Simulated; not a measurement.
## The substitutional impurity Ga_Ba in BaBr2 (Pnma) at charge 0

Wanted: the geometry of Ga_Ba at charge 0 in BaBr2 (Pnma), and the states that it brings. We take a cell of 48 host atoms with 1 Ba taken out and 1 Ga put in.

Calculated with an electronic-structure code; plane-wave PAW DFT, PBEsol; relaxation and single points of a defect supercell.

### 1. Starting point

The cell holds 48 atoms: 15 Ba, 32 Br and 1 Ga. Cell: a = 16.301 Å, b = 12.755 Å, c = 9.828 Å, α = 90.0°, β = 90.0°, γ = 50.3°. It derives from BaBr2 (space group Pnma). Nearest the centre at fractional (0.561, 0.625, 0.618): Ga29 at 0.00 Å, Br43 at 3.18 Å, Br22 at 3.20 Å, Br45 at 3.20 Å, Br48 at 3.26 Å, Br14 at 3.34 Å, Br16 at 3.36 Å, Br39 at 3.36 Å.

Known beforehand: the electronic dielectric constant, (3.83, 3.85, 3.88), and the static one, (11.31, 10.18, 11.19), computed on the host (DFPT, PBEsol).

The cell's shortest repeat is 9.8 Å.

Spin is on, and the cell's moment is fixed at 1 μB.

### 2. Relaxation, PBEsol

Each atom starts 0.05 Å or so off its site in a random direction: a symmetric start keeps its symmetry, and would miss off-centre moves and Jahn–Teller distortions. Forces are taken at one point at (¼, ¼, ¼). The electron count is odd, so at least one spin is unpaired; this run locks the moment at 1 μB.

Contents of q0_M1.relax/input.yaml:

```yaml
crystal:
  lattice:
    - [16.30121707, 0.0, 0.0]
    - [8.15060853, 9.81140198, 0.0]
    - [0.0, 0.0, 9.82773325]
  atoms:
    - { symbol: Ba, position: [0.06124692, 0.125, 0.88236492] }
    - { symbol: Ba, position: [0.31124692, 0.625, 0.88236492] }
    - { symbol: Ba, position: [0.18875308, 0.375, 0.11763508] }
    - { symbol: Ba, position: [0.43875308, 0.875, 0.11763508] }
    - { symbol: Ba, position: [0.06124692, 0.625, 0.61763508] }
    - { symbol: Ba, position: [0.31124692, 0.125, 0.61763508] }
    - { symbol: Ba, position: [0.18875308, 0.875, 0.38236492] }
    - { symbol: Ba, position: [0.43875308, 0.375, 0.38236492] }
    - { symbol: Br, position: [0.20145116, 0.625, 0.16919966] }
    - { symbol: Br, position: [0.45145116, 0.125, 0.16919966] }
    - { symbol: Br, position: [0.04854884, 0.875, 0.83080034] }
    - { symbol: Br, position: [0.29854884, 0.375, 0.83080034] }
    - { symbol: Br, position: [0.20145116, 0.125, 0.33080034] }
    - { symbol: Br, position: [0.45145116, 0.625, 0.33080034] }
    - { symbol: Br, position: [0.04854884, 0.375, 0.66919966] }
    - { symbol: Br, position: [0.29854884, 0.875, 0.66919966] }
    - { symbol: Br, position: [0.2410067, 0.875, 0.0702132] }
    - { symbol: Br, position: [0.4910067, 0.375, 0.0702132] }
    - { symbol: Br, position: [0.0089933, 0.625, 0.9297868] }
    - { symbol: Br, position: [0.2589933, 0.125, 0.9297868] }
    - { symbol: Br, position: [0.2410067, 0.375, 0.4297868] }
    - { symbol: Br, position: [0.4910067, 0.875, 0.4297868] }
    - { symbol: Br, position: [0.0089933, 0.125, 0.5702132] }
    - { symbol: Br, position: [0.2589933, 0.625, 0.5702132] }
    - { symbol: Ba, position: [0.56124692, 0.125, 0.88236492] }
    - { symbol: Ba, position: [0.81124692, 0.625, 0.88236492] }
    - { symbol: Ba, position: [0.68875308, 0.375, 0.11763508] }
    - { symbol: Ba, position: [0.93875308, 0.875, 0.11763508] }
    - { symbol: Ga, position: [0.56124692, 0.625, 0.61763508] }
    - { symbol: Ba, position: [0.81124692, 0.125, 0.61763508] }
    - { symbol: Ba, position: [0.68875308, 0.875, 0.38236492] }
    - { symbol: Ba, position: [0.93875308, 0.375, 0.38236492] }
    - { symbol: Br, position: [0.70145116, 0.625, 0.16919966] }
    - { symbol: Br, position: [0.95145116, 0.125, 0.16919966] }
    - { symbol: Br, position: [0.54854884, 0.875, 0.83080034] }
    - { symbol: Br, position: [0.79854884, 0.375, 0.83080034] }
    - { symbol: Br, position: [0.70145116, 0.125, 0.33080034] }
    - { symbol: Br, position: [0.95145116, 0.625, 0.33080034] }
    - { symbol: Br, position: [0.54854884, 0.375, 0.66919966] }
    - { symbol: Br, position: [0.79854884, 0.875, 0.66919966] }
    - { symbol: Br, position: [0.7410067, 0.875, 0.0702132] }
    - { symbol: Br, position: [0.9910067, 0.375, 0.0702132] }
    - { symbol: Br, position: [0.5089933, 0.625, 0.9297868] }
    - { symbol: Br, position: [0.7589933, 0.125, 0.9297868] }
    - { symbol: Br, position: [0.7410067, 0.375, 0.4297868] }
    - { symbol: Br, position: [0.9910067, 0.875, 0.4297868] }
    - { symbol: Br, position: [0.5089933, 0.125, 0.5702132] }
    - { symbol: Br, position: [0.7589933, 0.625, 0.5702132] }
  host:
    repeats: [2, 1, 1]
    atoms:
      - { symbol: Ba, position: [0.12249383, 0.125, 0.88236492] }
      - { symbol: Ba, position: [0.62249383, 0.625, 0.88236492] }
      # ... 22 more atoms of the perfect host
basis:
  ecutwfc: 420
  xc_grid: 2
hamiltonian:
  xc: pbesol
kpoints:
  mp_grid: { grid: [1, 1, 1], shift: [0.25, 0.25, 0.25] }
magnetization:
  spin_polarized: true
  initial_magnetization: 1
  spin_locking: { lock_magnetization: hard }
scf:
  occupations: { method: fixed }
  max_iter: 100
output:
  forces: true
  charged_corrections:
    epsilon: [3.83, 3.85, 3.88]
    static_epsilon: [11.31, 10.18, 11.19]
    defect_position: [0.561384, 0.625, 0.616594]
relax:
  f_tol: 0.02
  max_steps: 80
  random_displacement: { amplitude: 0.05, seed: 1854 }
checkpoint:
  write: "../q0_M1.relax.run"
  compress: false
  write_wavefunctions: true
  write_every: 100000
```

On the command line:

```console
dft run input.yaml --threads 4 --pin off --max-ram 6594MiB --backend cpu --events-out ev --progress --plain --runs-dir out
```

Numbers of over 12 decimals in the logs are rounded to 6 here.

The log of the run:

```text
[... repeated set-up lines and file paths are left out, and long positions are rounded to six places ...]
Engine: dft, aarch64-unknown-linux-gnu
Pseudopotentials: kind: paw
Pseudopotential: Ba, paw, valence charge 10, recommended cutoff 420 eV (normal), Ba.paw
Pseudopotential: Br, paw, valence charge 7, recommended cutoff 420 eV (normal), Br.paw
Pseudopotential: Ga, paw, valence charge 13, recommended cutoff 420 eV (normal), Ga.paw
Functional definition: PBEsol
  exchange = pbesol_x
  correlation = pbesol_c
Crystal: 48 atoms, lattice volume = 1571.826 Å³
Basis set: ecut = 420 eV, 30695 PW (Γ), exchange–correlation on 240×180×144 points (8 copies of the dense FFT grid, shifted against one another)
Bands: 242, of which v1, the nominal top of the filled ones, is band 194 counted from 1 (193 counted from 0)
Symmetry: 1 space group operations
k-points: 1
Non-local potential: Ba, projectors of the file, l = 0: 3, l = 1: 2, l = 2: 2, l = 3: 2
Non-local potential: Br, projectors of the file, l = 0: 2, l = 1: 2, l = 2: 2
Non-local potential: Ga, projectors of the file, l = 0: 2, l = 1: 2, l = 2: 3, l = 3: 1
PAW form: soft (Blöchl's): semilocal exchange-correlation on the pseudo side does not see the compensation charge
PAW frozen core: Ba, regenerated for the run's functional, and the local potential with it (the file was generated under x = pbe(κ = 0.804, μ = 0.219515), c = pbe(β = 0.066725))
PAW frozen core: Br, regenerated for the run's functional, and the local potential with it (the file was generated under x = pbe(κ = 0.804, μ = 0.219515), c = pbe(β = 0.066725))
PAW frozen core: Ga, regenerated for the run's functional, and the local potential with it (the file was generated under x = pbe(κ = 0.804, μ = 0.219515), c = pbe(β = 0.066725))
PAW one-centre angular grid: Ba, 194 points (default); XC on 64 Gauss nodes
PAW one-centre angular grid: Br, 110 points (default); XC on 64 Gauss nodes
PAW one-centre angular grid: Ga, 590 points (default); XC on 64 Gauss nodes
Initial density: superposition of atomic densities (chi_scale 0.1, normalization cell, long waves kept (reshape's long-wave potential 0.20 eV rms))
Starting moments: Σ|m| = 1 μB on 48 of 48 sites
Initial wavefunctions: pseudopotential atomic-orbital guess
Functional: x = pbesol(κ = 0.804, μ = 0.123457), c = pbesol(β = 0.046)
SCF iter   1: F=—  HF=-179371.405001 eV  |F-HF|=—  |Δ(HF+E_count)|=         —  Δρ=1.81e-2 (↑1.72e-2 ↓1.81e-2)  dr2=5.94e1  dr2_m=5.47e-2  M=1.000 μB ∫|m|=1.069 μB  β_m=0.30  ethr=3.10e-3  ⟨swp⟩=9.0  Hψ=1928  notcnv=0  defer=92
preconditioner: auto → Resta (q_TF=auto, 2.160 Å⁻¹)  ε∞=3.4  [insulator: Δε(μ)=0.438 eV  Ē_g=11.326 eV  n_scr=272 (ndim 8)  ℏωp=17.7 eV  f_vac=0.000  ε∞_Penn≈3.4]
spin=Collinear: Resta preconditioning applied to the charge; magnetization (m = ρ↑ − ρ↓) channel mixes plain (no charge-response kernel on spin).
SCF iter   2: F=—  HF=-179358.573834 eV  |F-HF|=—  |Δ(HF+E_count)|=    1.28e1  Δρ=1.07e-2 (↑1.00e-2 ↓1.07e-2)  dr2=2.10e1  dr2_m=2.57e-2  M=1.000 μB ∫|m|=1.072 μB  β_m=0.51  ethr=3.10e-3  ⟨swp⟩=4.0  Hψ=733  notcnv=0  defer=92
SCF iter   3: F=—  HF=-179350.851798 eV  |F-HF|=—  |Δ(HF+E_count)|=    7.72e0  Δρ=2.86e-3 (↑2.72e-3 ↓2.86e-3)  dr2=1.27e0  dr2_m=1.69e-3  M=1.000 μB ∫|m|=1.076 μB  β_m=0.69  ethr=3.10e-3  ⟨swp⟩=6.0  Hψ=1271  notcnv=0  defer=87
SCF iter   4: F=—  HF=-179350.545916 eV  |F-HF|=—  |Δ(HF+E_count)|=   3.06e-1  Δρ=1.93e-3 (↑1.14e-3 ↓1.93e-3)  dr2=2.61e-1  dr2_m=6.89e-3  M=1.000 μB ∫|m|=1.085 μB  β_m=0.70  ethr=3.27e-4  ⟨swp⟩=5.0  Hψ=825  notcnv=0  defer=93
SCF iter   5: F=—  HF=-179350.535201 eV  |F-HF|=—  |Δ(HF+E_count)|=   1.07e-2  Δρ=1.17e-3 (↑4.83e-4 ↓1.17e-3)  dr2=8.32e-2  dr2_m=3.33e-3  M=1.000 μB ∫|m|=1.087 μB  β_m=0.61  ethr=6.74e-5  ⟨swp⟩=4.0  Hψ=772  notcnv=0  defer=93
SCF iter   6: F=—  HF=-179350.525511 eV  |F-HF|=—  |Δ(HF+E_count)|=   9.69e-3  Δρ=3.31e-4 (↑2.26e-4 ↓3.31e-4)  dr2=7.20e-3  dr2_m=2.01e-4  M=1.000 μB ∫|m|=1.089 μB  β_m=0.66  ethr=2.15e-5  ⟨swp⟩=4.0  Hψ=639  notcnv=0  defer=93
SCF iter   7: F=—  HF=-179350.526768 eV  |F-HF|=—  |Δ(HF+E_count)|=   1.26e-3  Δρ=1.37e-4 (↑1.01e-4 ↓1.37e-4)  dr2=1.17e-3  dr2_m=3.15e-5  M=1.000 μB ∫|m|=1.088 μB  β_m=0.77  ethr=1.86e-6  ⟨swp⟩=3.0  Hψ=679  notcnv=0  defer=93
SCF iter   8: F=—  HF=-179350.527568 eV  |F-HF|=—  |Δ(HF+E_count)|=   8.00e-4  Δρ=5.93e-5 (↑3.04e-5 ↓5.93e-5)  dr2=2.21e-4  dr2_m=7.09e-6  M=1.000 μB ∫|m|=1.088 μB  β_m=0.73  ethr=3.02e-7  ⟨swp⟩=2.0  Hψ=662  notcnv=0  defer=93
SCF iter   9: F=—  HF=-179350.527628 eV  |F-HF|=—  |Δ(HF+E_count)|=   5.96e-5  Δρ=1.99e-5 (↑1.21e-5 ↓1.99e-5)  dr2=2.37e-5  dr2_m=7.86e-7  M=1.000 μB ∫|m|=1.088 μB  β_m=0.77  ethr=5.71e-8  ⟨swp⟩=2.0  Hψ=597  notcnv=0  defer=93
SCF iter  10: F=-179350.527640 eV  HF=-179350.527639 eV  |F-HF|=1.09e-6  |Δ(HF+E_count)|=   1.15e-5  Δρ=4.94e-6 (↑4.07e-6 ↓4.94e-6)  dr2=1.88e-6  dr2_m=2.89e-8  M=1.000 μB ∫|m|=1.088 μB  ethr=2.58e-9  ⟨swp⟩=4.0  Hψ=1416  notcnv=0
SCF 1 converged in 10 iterations: F = -179350.527640 eV  dr2 = 1.88e-6
  greatest PAW one-centre occupation: 0.996 electrons in one spin orbital (limit 2), on the Ga atom at site 28 (counted from 0), in its partial waves of l = 2
relax step   1: F+E_penalty+E_count = -179350.52764019 eV  Δ(F+E_penalty+E_count) = +0.000e0 eV  max|allowed force component| = 4.630e-1 eV/Å  Δτ_max = 0.0000 Å  (10 SCF iters, dr2 threshold 1.00e-5 eV, accepted)
[... the SCF cycles and remarks between the steps are left out from here to the last step ...]
relax step   2: F+E_penalty+E_count = -179350.94532000 eV  Δ(F+E_penalty+E_count) = -4.177e-1 eV  max|allowed force component| = 3.766e-1 eV/Å  Δτ_max = 0.1945 Å  (7 SCF iters, dr2 threshold 1.34e-5 eV, accepted)
relax step   3: F+E_penalty+E_count = -179351.14154160 eV  Δ(F+E_penalty+E_count) = -1.962e-1 eV  max|allowed force component| = 3.665e-1 eV/Å  Δτ_max = 0.2000 Å  (7 SCF iters, dr2 threshold 8.87e-6 eV, accepted)
relax step   4: F+E_penalty+E_count = -179351.30199211 eV  Δ(F+E_penalty+E_count) = -1.605e-1 eV  max|allowed force component| = 2.620e-1 eV/Å  Δτ_max = 0.1950 Å  (7 SCF iters, dr2 threshold 8.88e-5 eV, accepted)
relax step   5: F+E_penalty+E_count = -179351.39925659 eV  Δ(F+E_penalty+E_count) = -9.726e-2 eV  max|allowed force component| = 2.028e-1 eV/Å  Δτ_max = 0.1953 Å  (7 SCF iters, dr2 threshold 3.51e-5 eV, accepted)
relax step   6: F+E_penalty+E_count = -179351.48035259 eV  Δ(F+E_penalty+E_count) = -8.110e-2 eV  max|allowed force component| = 1.567e-1 eV/Å  Δτ_max = 0.1958 Å  (7 SCF iters, dr2 threshold 2.10e-5 eV, accepted)
relax step   7: F+E_penalty+E_count = -179351.53512818 eV  Δ(F+E_penalty+E_count) = -5.478e-2 eV  max|allowed force component| = 8.730e-2 eV/Å  Δτ_max = 0.2000 Å  (7 SCF iters, dr2 threshold 1.46e-5 eV, accepted)
relax step   8: F+E_penalty+E_count = -179351.54457993 eV  Δ(F+E_penalty+E_count) = -9.452e-3 eV  max|allowed force component| = 8.170e-2 eV/Å  Δτ_max = 0.0369 Å  (7 SCF iters, dr2 threshold 2.37e-6 eV, accepted)
relax step   9: F+E_penalty+E_count = -179351.55354863 eV  Δ(F+E_penalty+E_count) = -8.969e-3 eV  max|allowed force component| = 4.702e-2 eV/Å  Δτ_max = 0.0917 Å  (7 SCF iters, dr2 threshold 2.07e-6 eV, accepted)
relax step  10: F+E_penalty+E_count = -179351.55670077 eV  Δ(F+E_penalty+E_count) = -3.152e-3 eV  max|allowed force component| = 2.167e-2 eV/Å  Δτ_max = 0.0291 Å  (6 SCF iters, dr2 threshold 7.32e-7 eV, accepted)
relax step  11: F+E_penalty+E_count = -179351.55685908 eV  Δ(F+E_penalty+E_count) = -1.583e-4 eV  max|allowed force component| = 2.736e-2 eV/Å  Δτ_max = 0.0240 Å  (7 SCF iters, accepted)
SCF iter   1: F=—  HF=-179351.558181 eV  |F-HF|=—  |Δ(HF+E_count)|=         —  Δρ=1.21e-4 (↑1.05e-4 ↓1.21e-4)  dr2=1.56e-3  dr2_m=1.32e-5  M=1.000 μB ∫|m|=1.118 μB  β_m=0.30  ethr=2.45e-6  ⟨swp⟩=6.0  Hψ=1292  notcnv=0  defer=93
SCF iter   2: F=—  HF=-179351.557921 eV  |F-HF|=—  |Δ(HF+E_count)|=   2.60e-4  Δρ=8.23e-5 (↑7.07e-5 ↓8.23e-5)  dr2=6.66e-4  dr2_m=6.69e-6  M=1.000 μB ∫|m|=1.118 μB  β_m=0.58  ethr=4.04e-7  ⟨swp⟩=1.0  Hψ=518  notcnv=0  defer=93
SCF iter   3: F=—  HF=-179351.557752 eV  |F-HF|=—  |Δ(HF+E_count)|=   1.69e-4  Δρ=1.34e-5 (↑1.29e-5 ↓1.34e-5)  dr2=1.33e-5  dr2_m=9.44e-8  M=1.000 μB ∫|m|=1.118 μB  β_m=0.79  ethr=1.72e-7  ⟨swp⟩=3.0  Hψ=684  notcnv=0  defer=89
SCF iter   4: F=—  HF=-179351.557901 eV  |F-HF|=—  |Δ(HF+E_count)|=   1.49e-4  Δρ=4.55e-6 (↑4.55e-6 ↓4.50e-6)  dr2=2.60e-6  dr2_m=6.19e-9  M=1.000 μB ∫|m|=1.118 μB  β_m=0.72  ethr=3.44e-9  ⟨swp⟩=2.0  Hψ=772  notcnv=0  defer=87
SCF iter   5: F=—  HF=-179351.557900 eV  |F-HF|=—  |Δ(HF+E_count)|=   7.71e-7  Δρ=1.62e-6 (↑1.62e-6 ↓1.53e-6)  dr2=2.01e-7  dr2_m=7.15e-10  M=1.000 μB ∫|m|=1.118 μB  β_m=0.64  ethr=6.71e-10  ⟨swp⟩=2.0  Hψ=754  notcnv=0  defer=87
iter 6 did not close the SCF: its close was put off for a magnetic moment that had not settled (scf_convergence_deferred on its scf_iter line)
SCF iter   6: F=-179351.557900 eV  HF=-179351.557900 eV  |F-HF|=1.70e-8  |Δ(HF+E_count)|=   7.19e-8  Δρ=6.89e-7 (↑6.31e-7 ↓6.89e-7)  dr2=2.18e-8  dr2_m=5.22e-10  M=1.000 μB ∫|m|=1.118 μB  β_m=0.81  ethr=2.58e-11  ⟨swp⟩=4.0  Hψ=1617  notcnv=0
SCF iter   7: F=-179351.557900 eV  HF=-179351.557900 eV  |F-HF|=7.57e-10  |Δ(HF+E_count)|=   2.16e-8  Δρ=1.08e-7 (↑1.06e-7 ↓1.08e-7)  dr2=9.43e-10  dr2_m=5.99e-12  M=1.000 μB ∫|m|=1.118 μB  ethr=5.63e-12  ⟨swp⟩=1.0  Hψ=1246  notcnv=0
SCF 12 converged in 7 iterations: F = -179351.557900 eV  dr2 = 9.43e-10
relax step  12: F+E_penalty+E_count = -179351.55789986 eV  Δ(F+E_penalty+E_count) = -1.041e-3 eV  max|allowed force component| = 4.360e-3 eV/Å  Δτ_max = 0.0096 Å  (7 SCF iters, accepted)
NSCF: frozen V_eff on 1 k-points
the band table was solved once a step of the walk had ended and its energy, with any forces and stress, was formed, with the checks that follow a solve (2530 applications of the Hamiltonian). They found nothing against the state; [...]
SCF converged after 7 iterations
Stability checked in part: among states of this total moment the steps that led to this state did not find it unstable. No probe was made; neither looks for a lower state of another moment (fixed_total_moment; see scf.lower_state_search)
Magnetization: 1.0000 μB (194.0000 up, 193.0000 down)
Absolute magnetization: 1.0453 μB (∫|ρ↑−ρ↓|, with the PAW one-centre terms)
Spin contamination: 0.0012 ħ² per cell (⟨S²⟩ above its minimum at these occupations)
Per-site moments (μB) at R_I (Å): [(0.000826059, 1.312380), (6.164061263997023e-5, 1.315626), (7.753603444794294e-5, 1.320967), [... 45 left out ...]
Free energy (F): -179351.557900 eV
Harris-Foulkes:  -179351.557900 eV  (|F-HF|=7.57e-10)
Internal energy: -179351.557900 eV  (E = F + TS)
E sigma→0 (E₀):  -179351.557900 eV
Fermi energy:    5.318320 (↑ 5.318320, ↓ 4.349494) eV
--- Per-component energies (eV) ---
  E_band       = -1311.585395
  E_kinetic    = 6930.949235
  E_local      = -13257.709174  (includes V_loc(G=0)·N_el)
  E_nonlocal   = 3557.722550
  E_hartree    = 4118.752869
  E_xc         = -10963.258018
  E_vxc        = -5444.008249  (∫ρ·V_xc dr)
  E_paw        = -149544.898971  (= ΣΔE_a)
  E_vpaw       = -1336.045342  (= ΣTr[D̂ρ^β])
  E_aug_tail   = -0.000149  (compensation charges beyond the density's cutoff)
  E_ewald      = -20199.203366
  E_core_change = 6.087125  (= ΣΔE_core)
  E_smearing   = -0.000000  (= −TS)
  E_closure    = 0.000000  (closes the sum)
  Σ components = -179351.557900   (vs F -179351.557900, Δ=0.00e0)
--- Forces (eV/Å), atoms counted from 1 ---
  atom   1  Ba     0.00158787    -0.00100596    -0.00044189
  atom   2  Ba    -0.00028461    -0.00021603    -0.00256219
  [... 11 atoms left out ...]
  atom  14  Br    -0.00017395     0.00032468     0.00412527
  [... 1 atom left out ...]
  atom  16  Br     0.00201693     0.00029663    -0.00336549
  [... 5 atoms left out ...]
  atom  22  Br    -0.00327336     0.00239473     0.00353892
  [... 6 atoms left out ...]
  atom  29  Ga    -0.00436010     0.00068308    -0.00026543
  [... 5 atoms left out ...]
  atom  35  Br    -0.00039185     0.00031254    -0.00019289
  atom  36  Br    -0.00002707    -0.00028255    -0.00047766
  [... 2 atoms left out ...]
  atom  39  Br     0.00153120    -0.00067733    -0.00236443
  [... 3 atoms left out ...]
  atom  43  Br     0.00090082    -0.00024353     0.00034634
  [... 1 atom left out ...]
  atom  45  Br    -0.00212982    -0.00303833     0.00303438
  [... 2 atoms left out ...]
  atom  48  Br     0.00332953    -0.00007185     0.00293832
  max |Σ_I F_I| component: 1.78e-5 eV/Å
--- Band table (eV) ---
  k-point 0 ↑: bands = ["-21.5076", "-21.5003", "-21.4873", "-21.4837", [... 234 left out ...] "10.5274", "10.5365", "10.5756", "10.6030"]
  k-point 0 ↓: bands = ["-21.5072", "-21.4998", "-21.4872", "-21.4837", [... 234 left out ...] "10.5412", "10.5534", "10.5939", "10.6159"]
--- Relaxed structure (12 steps of the walk, 12 accepted, 0 SCFs on fresh bases) ---
  F+E_penalty+E_count = -179351.55789986 eV   max|allowed force component| = 4.360e-3 eV/Å
  atoms:
    - { symbol: Ba, position: [0.060317, 0.127089, 0.890897] }
    - { symbol: Ba, position: [0.319651, 0.624684, 0.870018] }
    [... 11 atoms left out ...]
    - { symbol: Br, position: [0.445583, 0.625071, 0.319037] }
    [... 1 atom left out ...]
    - { symbol: Br, position: [0.321730, 0.838064, 0.648493] }
    [... 5 atoms left out ...]
    - { symbol: Br, position: [0.509600, 0.837802, 0.445190] }
    [... 6 atoms left out ...]
    - { symbol: Ga, position: [0.521562, 0.624874, 0.547281] }
    [... 5 atoms left out ...]
    - { symbol: Br, position: [0.548596, 0.887278, 0.844668] }
    - { symbol: Br, position: [0.811032, 0.362219, 0.844527] }
    [... 2 atoms left out ...]
    - { symbol: Br, position: [0.534367, 0.413138, 0.648518] }
    [... 3 atoms left out ...]
    - { symbol: Br, position: [0.517810, 0.625460, 0.925880] }
    [... 1 atom left out ...]
    - { symbol: Br, position: [0.722565, 0.412487, 0.446789] }
    [... 2 atoms left out ...]
    - { symbol: Br, position: [0.779307, 0.626184, 0.579592] }
```

It took 8.2 min on 4 threads of Arm Neoverse V1, shared host; peak memory 4.1 GiB.

The steps of the relaxation:

| step | energy less that of the first step (eV) | largest force component (eV/Å) |
| --- | --- | --- |
| 1 | 0.0000 | 0.4630 |
| 2 | -0.4177 | 0.3766 |
| 3 | -0.6139 | 0.3665 |
| 4 | -0.7744 | 0.2620 |
| 5 | -0.8716 | 0.2028 |
| 6 | -0.9527 | 0.1567 |
| 7 | -1.0075 | 0.0873 |
| 8 | -1.0169 | 0.0817 |
| 9 | -1.0259 | 0.0470 |
| 10 | -1.0291 | 0.0217 |
| 11 | -1.0292 | 0.0274 |
| 12 | -1.0303 | 0.0044 |

The atoms that moved most (Å, from the sites as typed, ahead of the random displacement, the mean shift of all atoms taken out):

| atom | dx | dy | dz | length |
| --- | --- | --- | --- | --- |
| Ga29 | -0.654 | -0.004 | -0.693 | 0.953 |
| Br39 | 0.074 | 0.372 | -0.205 | 0.431 |
| Br16 | 0.071 | -0.365 | -0.205 | 0.425 |
| Br45 | -0.001 | 0.365 | 0.165 | 0.401 |
| Br22 | -0.006 | -0.367 | 0.149 | 0.397 |
| Br48 | 0.335 | 0.009 | 0.090 | 0.347 |
| Br40 | 0.102 | 0.192 | 0.016 | 0.218 |
| Br15 | 0.098 | -0.192 | 0.015 | 0.215 |

The largest force component ends at 0.0044 eV/Å, within the tolerance of 0.02 eV/Å. The energy fell by 1.03 eV, counted from the randomly displaced start.

Neighbours of Ga29 at the end:

| atom | distance (Å) |
| --- | --- |
| Br14 | 2.562 |
| Br39 | 2.758 |
| Br16 | 2.770 |
| Br45 | 2.776 |
| Br22 | 2.783 |
| Br43 | 3.721 |
| Br48 | 4.224 |
| Br24 | 4.419 |

(Part 1 of 3 ends here.)

[Logs are printed without paths, hosts, clocks, repeated set-up lines and the standing remarks that a program may print on its own settings, such as how far it seeks lower states.]

[Hosts, paths, dates, database ids (printed as entryN), source tags and the programs' standing remarks are cut or masked in the printed files.]

[A defect's name tells the site on which it was built; relaxed atoms can leave that site.]

[For some hosts the program warned that the k-mesh of the response run may be too coarse for force constants and the static dielectric constant; such warnings are not shown here.]
